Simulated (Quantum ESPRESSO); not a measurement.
# VPbO3: parallel moments in the primitive cell, part 2 of 2

Aim: the moments that VPbO3 holds when they start parallel.

Quantum ESPRESSO 7.5; PBE with U = 3.2 eV on V d (ortho-atomic projectors); plane waves with SSSP 1.3 efficiency PBE potentials, no spin-orbit coupling.

So far, absolute magnetization (μB): step 2 (run 1, typed as ferro +) 1.72.

**4. An input with a fault**

As a test, an input with a fault in it is run.

pw.in reads:

```
&CONTROL
  calculation = 'scf'
  prefix = 'pwscf'
  outdir = './tmp'
  pseudo_dir = './pseudo'
  disk_io = 'nowf'
/
&SYSTEM
  ibrav = 0
  nat = 5
  ntyp = 3
  ecutwfc = 55
  ecutrho = 440
  nbnd = 33
  occupations = 'smearing'
  smearing = 'fd'
  degauss = 0.00734986
  nspin = 2
  starting_magnetization(1) = 0.1538
  starting_magnetization(2) = 0
  starting_magnetization(3) = 0
/
&ELECTRONS
  conv_thr = 1d-08
  electron_maxstep = 50
  mixing_beta = 0.3
/
ATOMIC_SPECIES
V      50.9415 v_pbe_v1.4.uspp.F.UPF
Pb    207.2000 Pb.pbe-dn-kjpaw_psl.0.2.2.UPF
O      15.9990 O.pbe-n-kjpaw_psl.0.1.UPF
CELL_PARAMETERS angstrom
   3.9325720000    0.0000000000    0.0000000000
   0.0000000000    3.9325720000    0.0000000000
   0.0000000000    0.0000000000    3.9325720000
ATOMIC_POSITIONS angstrom
V       0.5000000000    0.5000000000    0.5000000000
Pb      0.0000000000    0.0000000000    0.0000000000
O       0.0000000000    0.5000000000    0.5000000000
O       0.5000000000    0.5000000000    0.0000000000
O       0.5000000000    0.0000000000    0.5000000000
K_POINTS automatic
6 6 6 0 0 0
HUBBARD {ortho-atomic}
U V-3d 3.2000
```

Command:

```console
> OMP_NUM_THREADS=1 mpirun -n 2 pw.x -nk 2 -in pw.in > pw.out
```

The program printed:

```text
[banner, memory and clock lines left out]
Program PWSCF v.7.5 starts

     file Pb.pbe-dn-kjpaw_psl.0.2.2.UPF: wavefunction(s)  6S renormalized
     file O.pbe-n-kjpaw_psl.0.1.UPF: wavefunction(s)  2P renormalized
     Message from routine setup:
     using ibrav=0 with symmetry is DISCOURAGED, use correct ibrav instead

     bravais-lattice index     =            0
     lattice parameter (alat)  =       7.4315  a.u.
     unit-cell volume          =     410.4182 (a.u.)^3
     number of atoms/cell      =            5
     number of atomic types    =            3
     number of electrons       =        45.00
     number of Kohn-Sham states=           33
     kinetic-energy cutoff     =      55.0000  Ry
     charge density cutoff     =     440.0000  Ry
     scf convergence threshold =      1.0E-08
     mixing beta               =       0.3000
     number of iterations used =            8  plain     mixing
     Exchange-correlation= SLA  PW   PBX  PBC
                           (   1   4   3   4   0   0   0)
     Hubbard projectors: ortho-atomic
     Hubbard parameters of DFT+U (Dudarev formulation) in eV:
     U(V-3d) =  3.2000

     Internal variables: lda_plus_u =T, lda_plus_u_kind = 0

     Internal variables: orbital_resolved =F, hub_pot_fix =F, apply_U = F

     [... lines left out ...]
     PseudoPot. # 1 for V  read from file:
     v_pbe_v1.4.uspp.F.UPF
     Pseudo is Ultrasoft + core correction, Zval = 13.0

     PseudoPot. # 2 for Pb read from file:
     Pb.pbe-dn-kjpaw_psl.0.2.2.UPF
     Pseudo is Projector augmented-wave + core cor, Zval = 14.0

     PseudoPot. # 3 for O  read from file:
     O.pbe-n-kjpaw_psl.0.1.UPF
     Pseudo is Projector augmented-wave + core cor, Zval =  6.0

     atomic species   valence    mass     pseudopotential
     V                13.00    50.94150     V ( 1.00)
     Pb               14.00   207.20000     Pb( 1.00)
     O                 6.00    15.99900     O ( 1.00)

     Starting magnetic structure
     atomic species   magnetization
     V               0.154
     Pb              0.000
     O               0.000

      6 Sym. Ops. (no inversion) found

   Cartesian axes

     site n.     atom                  positions (alat units)
         1        V      tau(   1) = (   0.1271433   0.1271433   0.1271433  )
         2        Pb     tau(   2) = (   0.0000000   0.0000000   0.0000000  )
         3        O      tau(   3) = (   0.0000000   0.1271433   0.1271433  )
         4        O      tau(   4) = (   0.1271433   0.1271433   0.0000000  )
         5        O      tau(   5) = (   0.1271433   0.0000000   0.1271433  )

     number of k points=    32  Fermi-Dirac smearing, width (Ry)=  0.0073

     Dense  grid:    63989 G-vectors     FFT dimensions: (  50,  50,  50)

     Smooth grid:    22647 G-vectors     FFT dimensions: (  36,  36,  36)

     Check: negative core charge=   -0.000002
     Generating pointlists ...
     new r_m :   0.0524 (alat units)  0.3898 (a.u.) for type    1
     new r_m :   0.0742 (alat units)  0.5512 (a.u.) for type    2
     new r_m :   0.0524 (alat units)  0.3898 (a.u.) for type    3

     Initial potential from superposition of free atoms

     starting charge      44.9964, renormalised to      45.0000

     STARTING HUBBARD OCCUPATIONS:

     =================== HUBBARD OCCUPATIONS ===================
     ------------------------ ATOM    1 ------------------------
     Tr[ns(  1)] (up, down, total) =   3.00000  0.00000  3.00000
     Atomic magnetic moment for atom   1 =   3.00000
     [... lines left out ...]
     Number of occupied Hubbard levels =    3.0000

     Atomic wfc used for Hubbard projectors are orthogonalized

     Starting wfcs are   31 randomized atomic wfcs +    2 random wfcs
     Checking if some PAW data can be deallocated...

     Self-consistent Calculation

     iteration #  1     ecut=    55.00 Ry     beta= 0.30
     Davidson diagonalization with overlap
     ethr =  1.00E-02,  avg # of iterations =  9.3

     =================== HUBBARD OCCUPATIONS ===================
     ------------------------ ATOM    1 ------------------------
     Tr[ns(  1)] (up, down, total) =   2.88509  2.80570  5.69079
     Atomic magnetic moment for atom   1 =   0.07939
     [... lines left out ...]
     Number of occupied Hubbard levels =    5.6908

     total energy              =    -934.45327656 Ry
     estimated scf accuracy    <      85.68810637 Ry

     total magnetization       =     0.97 Bohr mag/cell
     absolute magnetization    =     1.17 Bohr mag/cell

     [... further iterations left out ...]

     iteration # 15     ecut=    55.00 Ry     beta= 0.30
     Davidson diagonalization with overlap
     ethr =  1.04E-10,  avg # of iterations =  2.0

     negative rho (up, down):  2.532E-02 2.532E-02

     Magnetic moment per site  (integrated on atomic sphere of radius R)
     atom   1 (R=0.052)  charge=  1.2608  magn=  0.0000
     atom   2 (R=0.074)  charge=  2.4431  magn=  0.0000
     atom   3 (R=0.052)  charge=  1.1209  magn=  0.0000
     atom   4 (R=0.052)  charge=  1.1209  magn=  0.0000
     atom   5 (R=0.052)  charge=  1.1209  magn=  0.0000

     End of self-consistent calculation

     =================== HUBBARD OCCUPATIONS ===================
     ------------------------ ATOM    1 ------------------------
     Tr[ns(  1)] (up, down, total) =   3.09578  3.09561  6.19140
     Atomic magnetic moment for atom   1 =   0.00017
     [... lines left out ...]
     Number of occupied Hubbard levels =    6.1914

     [... lines left out ...]
     the Fermi energy is    12.5833 ev

!    total energy              =    -944.44386556 Ry
     estimated scf accuracy    <          5.1E-09 Ry
     smearing contrib. (-TS)   =      -0.00283303 Ry
     internal energy E=F+TS    =    -944.44103252 Ry

     The total energy is F=E-TS. E is the sum of the following terms:
     one-electron contribution =   -1129.59222907 Ry
     hartree contribution      =     568.87205029 Ry
     xc contribution           =    -116.84383119 Ry
     ewald contribution        =     496.82628138 Ry
     Hubbard energy            =       0.26266765 Ry
     one-center paw contrib.   =    -763.96597159 Ry

     total magnetization       =     0.00 Bohr mag/cell
     absolute magnetization    =     0.00 Bohr mag/cell

     convergence has been achieved in  15 iterations
```

Run time: 69 s. Hardware: 2 MPI ranks of Intel Xeon Platinum 8488C (Sapphire Rapids), shared host; peak memory 0.53 GiB.

Convergence was reached, yet the input spoils the result.

The fault in the input: positions in crystal units declared as angstrom.

Side by side:

```tsv
quantity	this run	same start on sound input	difference
largest moment (μB)	0	1.0347	-1.03
magnetization (μB)	0	1	-1
absolute magnetization (μB)	0	1.722	-1.72
```

One result that differs is the largest moment, 0 μB against 1.03 μB.

**5. Ranking**

An order is kept where moments of 0.15 μB or more survive with the typed signs; meshes match where a doubled cell samples the same k points as the first cell.

Orders:

```tsv
start	final state	typed order kept	energy over the lowest (meV a seeded atom)	largest site moment (μB)	net moment (μB a cell of the first run)	mesh matched	CPU time (s)
ferro +	ferromagnetic	yes	0	1.035	1	yes	92.72
no spin polarisation	non-magnetic	-	370.2	0	0	yes	55.69
```

**6. Occupations of the corrected shells in the lowest state**

Occupations of the Hubbard shells:

```tsv
block	type	shell	spin	electrons	occupation numbers
1	V	3d	up	2.309	0.310 0.310 0.563 0.563 0.563
1	V	3d	down	0.928	0.129 0.129 0.129 0.270 0.270
```

**7. Summary of results**

- state found: ferromagnetic (from ferro +)
- largest site moment: 1.03 μB
- state without moments (under the same U): 370 meV a seeded atom higher

Under a U the spinless run pays the Hubbard penalty of a partly filled shell, so its energy overstates what forming the moments gains. No opposed start was run, so this says nothing of the order that the crystal takes. Energies are free energies at an electronic temperature of 1160 K, which lowers moments and differences where the moments are itinerant. The smearing term is large for its width, so states at the Fermi level are partly filled: at this level the cell is a metal or has a gap of a few widths at most. Degenerate orbitals of a corrected shell are partly filled. Whether a state of lower symmetry lies under this one was not tested; under a U it often does.

[Logs and program files are shortened in this print: banners, set-up blocks, solver, clock and traceback lines can be left out without a mark of their own.]

[Logs are printed without paths, hosts, clocks, repeated set-up lines and the standing remarks that a program may print on its own settings, such as how far it seeks lower states.]

[Hosts, paths, dates, database ids (printed as entryN), source tags and the programs' standing remarks are cut or masked in the printed files.]

[Where a cell is said to come from a database of computed structures, the database is the Materials Project.]
